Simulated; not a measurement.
Consider OsCl4, space group Cmmm.

Symmetry: Cmmm, No. 65, orthorhombic system. The conventional cell has a = 7.929 Å, b = 8.326 Å, c = 3.560 Å, α = 90.00°, β = 90.00°, γ = 90.00°. Os has 6 Cl at 2.26 to 2.38 Å nearest. Nearest to Cl lie 2 Os at 2.38 Å. Cl has 1 Os at 2.26 Å nearest. Farther neighbours and most contacts between anions are not listed.

```cif
data_structure
_symmetry_space_group_name_H-M 'P 1'
_symmetry_Int_Tables_number 1
_cell_length_a 5.7487
_cell_length_b 11.4974
_cell_length_c 3.5600
_cell_angle_alpha 90.000
_cell_angle_beta 90.000
_cell_angle_gamma 92.798
_cell_volume 235.02
loop_
_atom_site_label
_atom_site_type_symbol
_atom_site_fract_x
_atom_site_fract_y
_atom_site_fract_z
_atom_site_occupancy
Os1 Os 0.00000 0.00000 0.00000 1
Os2 Os 0.00000 0.50000 0.00000 1
Cl3 Cl 0.81060 0.09470 0.50000 1
Cl4 Cl 0.81060 0.59470 0.50000 1
Cl5 Cl 0.18940 0.40530 0.50000 1
Cl6 Cl 0.18940 0.90530 0.50000 1
Cl7 Cl 0.28520 0.14260 0.00000 1
Cl8 Cl 0.28520 0.64260 0.00000 1
Cl9 Cl 0.71480 0.35740 0.00000 1
Cl10 Cl 0.71480 0.85740 0.00000 1
```

Level of theory: PBEsol with U = 1.2 eV on Os d; plane-wave spin-polarised DFT, collinear, default PAW files, self-consistent single point. Settings: cutoff 420 eV, 6×3×8 k-mesh, Fermi-Dirac occupations, smearing width 0.05 eV, search for lower states off, initial order antiferro q=(0,1/2,0) +-, supercell matrix ([1, 0, 0], [0, 2, 0], [0, 0, 1]), start orbitals matrices of the lowest run so far, PAW set soft 2, starting moments 2 -2 0 0 0 0 0 0 0 0 μB. Functional: PBEsol with U = 1.2 eV on Os d. The cell is a database entry; whether it is the phase that this substance takes at low temperature was not checked, so the results belong to this structure alone. The self-consistent state leaves out spin–orbit coupling, though moments sit on 4d or 5d atoms. The program's own search for lower states was off in the run that this rests on.

Q: Give the site moment at this level of theory.

Opposed moments of equal size cancel, so the cell has no net moment. Symmetry leaves 3 kinds of site among the 10 atoms, and equivalent atoms carry values of equal size. Of the site moment by atom, the largest in size is 0.999 μB, on Os1.

Site moment by atom:

| atom | site moment (μB) |
| --- | --- |
| Os1 | 0.999 |
| Os2 | -0.999 |
| Cl3 | 0.026 |
| Cl4 | -0.026 |
| Cl5 | -0.026 |
| Cl6 | 0.026 |
| Cl7 | 0.182 |
| Cl8 | -0.182 |
| Cl9 | -0.182 |
| Cl10 | 0.182 |

Measured cost: 11 s on 4 threads of Arm Neoverse V2, shared host (SCF, PBEsol+U, spin-polarised, OsCl4, 10 atoms, k-mesh 6×3×8, cutoff 420 eV).

[Logs and program files are shortened in this print: banners, set-up blocks, solver, clock and traceback lines can be left out without a mark of their own.]

[Logs are printed without paths, hosts, clocks, repeated set-up lines and the standing remarks that a program may print on its own settings, such as how far it seeks lower states.]

[Hosts, paths, dates, database ids (printed as entryN), source tags and the programs' standing remarks are cut or masked in the printed files.]

[Where a cell is said to come from a database of computed structures, the database is the Materials Project.]
